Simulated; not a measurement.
# W_Al (+1) in a 80-atom cell of Al2O3 (R-3c), part 2 of 2

Aim: the structure, spin and electronic states of W_Al in Al2O3 (R-3c) with charge +1. The model is a cell of 80 host atoms with 1 Al taken out and 1 W put in.

Plane-wave PAW DFT, PBEsol; relaxation and single points of a defect supercell at fixed charge in a uniform background.

So far: The structure; Relaxing the atoms, PBEsol.

### 3. Single point on the relaxed structure

Level of this step: plane-wave PAW DFT, PBEsol; single point of a charged defect supercell on the structure relaxed with PBEsol; PAW set soft_1.

The relaxed structure is kept and the sampling changed to a 2×2×2 shifted mesh. This run also reports how far each state near the gap is spread, and the spin density at the nuclei.

The sampling is now a 2×2×2 shifted mesh.

qp1_M2.point/input.yaml

```yaml
crystal:
  checkpoint: "../qp1_M2.relax.run"
  host: checkpoint
total_charge: 1
basis:
  ecutwfc: 420
  xc_grid: 2
hamiltonian:
  xc: pbesol
  pseudopotentials: { kind: paw, paw: { folder: soft_1 }, xc_functional: pbe }
kpoints:
  mp_grid: { grid: [2, 2, 2], shift: [0.5, 0.5, 0.5] }
magnetization:
  spin_polarized: true
  initial_magnetization: 2
  spin_locking: { lock_magnetization: hard }
scf:
  occupations: { method: fermi_dirac, width: 0.01 }
  max_iter: 60
output:
  forces: true
  eigenvalues: true
  charged_corrections:
    epsilon: [3.29, 3.29, 3.26]
    static_epsilon: [9.66, 9.66, 11.75]
    defect_position: [0.426023, 0.426023, 0.426023]
  eigenstates: { localisation: true }
  populations: true
  efg: {}
checkpoint:
  read: "../qp1_M2.relax.run"
  write: "../qp1_M2.point.run"
  compress: false
  write_wavefunctions: false
  write_every: 100000
```

Run with:

```console
dft run input.yaml --threads 4 --pin off --max-ram 15073MiB --backend cpu --events-out ev --progress --plain --runs-dir out
```

Numbers of over 12 decimals in the logs are rounded to 6 here.

The log of the run:

```text
[...]
crystal.checkpoint: the structure is that of <dir>, a `relax` run, at its step 13: its result, under pbesol at a charge of 1 e; 80 atoms read, 1 with a starting moment; crystal.structure_sha256 for this input is
W: output.efg is read without spin–orbit coupling, which moves field gradients at and beside such atoms by some per cent and up to a factor of two; PAW files take it under magnetization.noncollinear and magnetization.spin_orbit
[...]
Crystal: 80 atoms, lattice volume = 684.717 Å³
Basis set: ecut = 420 eV, 13355 PW (Γ), exchange–correlation on 144×144×144 points (8 copies of the dense FFT grid, shifted against one another)
Bands: 278, of which v1, the nominal top of the filled ones, is band 197 counted from 1 (196 counted from 0)
Symmetry: 1 space group operations
[...]
k-points: 4 of 8 (time reversal used)
[...]
Stability of the state it starts from, as read at its close in the collinear treatment: not read negative (Ritz values of 1 − χ₀K, real part plus size of imaginary part, from 0.70 to 0.82, by its mixing steps under no symmetry); [...]
Starting moments: Σ|m| = 2 μB on 1 of 80 sites; this step starts from the density that it was given
[...]
iter 1 solved again at ethr=2.26e-7 eV; its pass at ethr=3.10e-3 eV (dr2=8.91e-4 eV) is discarded
[...]
SCF iter   6: F=-53568.645745 eV  HF=-53568.645745 eV  |F-HF|=2.20e-9  |Δ(HF+E_count)|=   1.45e-7  Δρ=1.30e-6 (↑1.30e-6 ↓8.53e-7)  dr2=1.53e-8  dr2_m=2.10e-9  M=2.000 μB ∫|m|=2.084 μB  ethr=2.54e-11  ⟨swp⟩=8.4  Hψ=10175  notcnv=0
SCF 1 converged in 6 iterations: F = -53568.645745 eV  dr2 = 1.53e-8
[...]
SCF converged after 6 iterations
[...]
Magnetization: 2.0000 μB (198.0000 up, 196.0000 down)
Absolute magnetization: 2.0924 μB (∫|ρ↑−ρ↓|, with the PAW one-centre terms)
[...]
Per-site moments (μB) at R_I (Å): [(0.000321052, 0.750616), (0.795987, 0.802010), (9.18892852442365e-5, 0.766671), [... 77 left out ...]
Free energy (F): -53568.645745 eV
[...]
Internal energy: -53568.645734 eV  (E = F + TS)
E sigma→0 (E₀):  -53568.645739 eV
Entropy (-TS):   -0.000011 eV (-0.000 meV/atom)
Fermi energy:    11.213290 (↑ 11.213290, ↓ 9.873158) eV
[...]
--- Forces (eV/Å), atoms counted from 1 ---
  atom   1  Al    -0.00460031    -0.00791151     0.00268178
  atom   2  W     -0.00213506    -0.04246519    -0.02611960
  [... 15 atoms left out ...]
  atom  18  O      0.00781730     0.00587492    -0.00639097
  [... 1 atom left out ...]
  atom  20  O     -0.00247964     0.02050994     0.00652275
  [... 4 atoms left out ...]
  atom  25  O     -0.00474239     0.01378749    -0.00840802
  atom  26  O     -0.00343578     0.02468810     0.02748822
  [... 6 atoms left out ...]
  atom  33  Al     0.00243857     0.00352439     0.00167971
  [... 13 atoms left out ...]
  atom  47  O     -0.00765391    -0.01207231     0.00622250
  [... 1 atom left out ...]
  atom  49  O      0.01633641    -0.00528081     0.02013913
  [... 3 atoms left out ...]
  atom  53  Al    -0.00433832    -0.00018617     0.00602860
  [... 27 atoms left out ...]
  max |Σ_I F_I| component: 7.22e-6 eV/Å
--- PAW observables at the nuclei: V_zz in 10²¹ V/m², potentials from the cell's mean, atoms counted from 1 ---
  atom   1  Al V_zz =    +1.854164   η = 0.0586   by run symmetry: allowed
            electrostatic potential = -1231.701957 V   contact ρ = 10082.029693 e/Å³   contact ρ_s (e/Å³): all electrons -0.009252, valence -0.008276
  atom   2  W  V_zz =   +31.930905   η = 0.8278   by run symmetry: allowed
[...]
atom  18  O  V_zz =    -4.666686   η = 0.1057   by run symmetry: allowed
[...]
atom  20  O  V_zz =    -3.525936   η = 0.7023   by run symmetry: allowed
[...]
atom  25  O  V_zz =    -4.071409   η = 0.2784   by run symmetry: allowed
[...]
atom  26  O  V_zz =    +2.615910   η = 0.7179   by run symmetry: allowed
[...]
atom  33  Al V_zz =    -0.719813   η = 0.1810   by run symmetry: allowed
[...]
atom  47  O  V_zz =    -4.229514   η = 0.3556   by run symmetry: allowed
[...]
atom  49  O  V_zz =    -4.025679   η = 0.8919   by run symmetry: allowed
[...]
atom  53  Al V_zz =    -0.831374   η = 0.2108   by run symmetry: allowed
[...]
F Makov-Payne    = n/a  (the rows are of the electrons' constant alone; dft place-levels tells what screens the charge)
[...]
--- Band table (eV; the first three rows and the last of 8) ---
[...]
[... further k-points left out ...]
--- Löwdin populations: 80 sites ---
  site symbol       q [e]    m [muB]
     0     Al      1.7508     0.0047
     1      W     12.4871     1.6916
  [... 15 atoms left out ...]
    17      O      6.7015     0.0197
  [... 1 atom left out ...]
    19      O      6.7039     0.0613
  [... 4 atoms left out ...]
    24      O      6.6899     0.0120
    25      O      6.6640     0.0324
  [... 6 atoms left out ...]
    32     Al      1.7604     0.0060
  [... 13 atoms left out ...]
    46      O      6.7061     0.0365
  [... 1 atom left out ...]
    48      O      6.6753     0.0360
  [... 3 atoms left out ...]
    52     Al      1.7565     0.0018
  [... 27 atoms left out ...]
  spilling = 0.007643 (of n_electrons = 394.000000)
```

Run time: 2.5 min. Hardware: 4 threads of Arm Neoverse V1, shared host; peak memory 4.1 GiB; 9.5 min of CPU time.

Reading the cycles: dr2 is the Hartree energy of the density residual (eV), the measure of convergence; HF is the Harris–Foulkes estimate of the energy, which meets the free energy F at convergence.

Under PBEsol at a 2×2×2 shifted mesh the largest force component on this structure is 0.04 eV/Å.

From eigenstates.tsv, first k-point; energies on the run's zero. The participation number counts the atoms that a state is spread over, of 80; bands count from 0.

| spin | band | energy (eV) | occupation | participation | largest share on | share |
| --- | --- | --- | --- | --- | --- | --- |
| down | 190 | 7.592 | 1.00 | 34.9 | O56 | 0.07 |
| down | 191 | 7.605 | 1.00 | 37.3 | O39 | 0.07 |
| down | 192 | 7.618 | 1.00 | 34.7 | O36 | 0.06 |
| down | 193 | 7.629 | 1.00 | 35.5 | O35 | 0.06 |
| down | 194 | 7.780 | 1.00 | 48.5 | O39 | 0.03 |
| down | 195 | 7.798 | 1.00 | 48.1 | O37 | 0.03 |
| down | 196 | 11.954 | 0.00 | 2.6 | W2 | 0.61 |
| down | 197 | 12.469 | 0.00 | 2.5 | W2 | 0.62 |
| down | 198 | 12.481 | 0.00 | 2.5 | W2 | 0.62 |
| down | 199 | 14.226 | 0.00 | 78.9 | Al1 | 0.02 |
| down | 200 | 15.698 | 0.00 | 77.1 | O47 | 0.02 |
| up | 192 | 7.609 | 1.00 | 36.2 | O70 | 0.06 |
| up | 193 | 7.625 | 1.00 | 31.7 | O35 | 0.07 |
| up | 194 | 7.775 | 1.00 | 48.0 | O39 | 0.03 |
| up | 195 | 7.792 | 1.00 | 47.4 | O37 | 0.04 |
| up | 196 | 11.088 | 1.00 | 2.6 | W2 | 0.61 |
| up | 197 | 11.110 | 1.00 | 2.6 | W2 | 0.61 |
| up | 198 | 11.306 | 0.00 | 2.6 | W2 | 0.60 |
| up | 199 | 14.191 | 0.00 | 78.4 | O47 | 0.02 |
| up | 200 | 15.519 | 0.00 | 4.4 | W2 | 0.44 |
| up | 201 | 15.624 | 0.00 | 4.1 | W2 | 0.47 |
| up | 202 | 15.688 | 0.00 | 65.5 | W2 | 0.06 |

Under PBEsol at the first k-point of a 2×2×2 shifted mesh, the highest filled state is spin up, spread over 3 of 80 atoms, and the lowest empty one, 0.20 eV above it, is spin up, spread over 3 of 80 atoms.

Valence electrons by atom (Löwdin), nearest atoms first, with the excess over far atoms of the same element, which can also hold differences between inequivalent host sites (the log counts sites from 0):

| atom | distance from the centre (Å) | electrons | excess |
| --- | --- | --- | --- |
| W2 | 0.02 | 12.487 | - |
| O49 | 1.95 | 6.675 | -0.095 |
| O26 | 1.96 | 6.664 | -0.107 |
| O20 | 2.00 | 6.704 | -0.067 |
| O25 | 2.03 | 6.690 | -0.081 |
| O18 | 2.03 | 6.702 | -0.069 |
| O47 | 2.07 | 6.706 | -0.064 |
| Al1 | 2.76 | 1.751 | 0.014 |

The largest moments in the atoms' spheres: W2 0.80, O20 0.05, O49 0.03, O26 0.03, O47 0.03, O18 0.02 μB.

Contact couplings A = (2/3) μ0 ge μB gN μN ρs / (2S h), for each element's most abundant magnetic isotope:

| atom | isotope | distance from the centre (Å) | contact spin density (e/Å³) | A (MHz) |
| --- | --- | --- | --- | --- |
| W2 | 183W | 0.02 | -8.10 | -113.2 |
| Al21 | 27Al | 3.30 | 0.180 | 15.5 |
| Al54 | 27Al | 3.54 | 0.138 | 11.9 |
| Al11 | 27Al | 3.28 | 0.134 | 11.6 |
| Al34 | 27Al | 3.55 | 0.125 | 10.8 |
| Al33 | 27Al | 2.87 | 0.123 | 10.6 |
| Al14 | 27Al | 3.54 | 0.112 | 9.7 |
| Al44 | 27Al | 3.54 | 0.108 | 9.4 |
| Al41 | 27Al | 3.28 | 0.0962 | 8.3 |
| Al63 | 27Al | 2.88 | 0.0886 | 7.7 |

### 4. Summary of results

| Item | Value |
| --- | --- |
| charge | +1 |
| total moment | 2.00 μB, locked in the input |
| energy gained in the first finished relaxation of this state as set up | 2.93 eV, from the randomly displaced start |
| largest displacement from the ideal sites | 0.13 Å |
| neighbours of W2 | O 1.94, O 1.96, O 2.01, O 2.03, O 2.04, O 2.06 Å |
| correction by place-levels, image charge and alignment (PBEsol) | 0.57 eV |
| move of W2 off its site | 0.02 Å |
| highest filled state at the first k-point | spin up, spread over 3 of 80 atoms |
| lowest empty state at the first k-point | 0.20 eV above it, spin up, spread over 3 of 80 atoms |
| largest contact hyperfine coupling | -113 MHz (183W, W2) |

At charge +1 the cell relaxes by 2.93 eV from its start (a figure that depends in part on that start) in its first finished relaxation; after the last one (PBEsol) atoms stand up to 0.13 Å from the ideal sites; at the first k-point the highest filled state is spread over 3 of 80 atoms and the lowest empty one lies 0.20 eV above it. place-levels (PBEsol) holds charge +1 at 2 μB (lowest) and 0 μB (0.61 eV over the lowest), and puts (+2/+1) at 2.40 eV and (+1/0) at 3.42 eV above the valence top, with a gap of 6.04 eV. The energy fell by 2.934 eV from the randomly displaced start; against the sites as typed, O20 ends farthest off, by 0.13 Å, once the mean shift is taken out. Against a neutral run at the same places, place-levels reads the difference in charge as narrow (1.01 Å where it is widest against the cell, wide from 1.36 Å); the carrier so read can be that of either run. Limits: PBEsol makes the gap too small and tends to spread out bound carriers; spin–orbit coupling, which can matter with heavy atoms, is left out.

[Logs are printed without paths, hosts, clocks, repeated set-up lines and the standing remarks that a program may print on its own settings, such as how far it seeks lower states.]

[Hosts, paths, dates, database ids (printed as entryN), source tags and the programs' standing remarks are cut or masked in the printed files.]

[A defect's name tells the site on which it was built; relaxed atoms can leave that site.]

[For some hosts the program warned that the k-mesh of the response run may be too coarse for force constants and the static dielectric constant; such warnings are not shown here.]
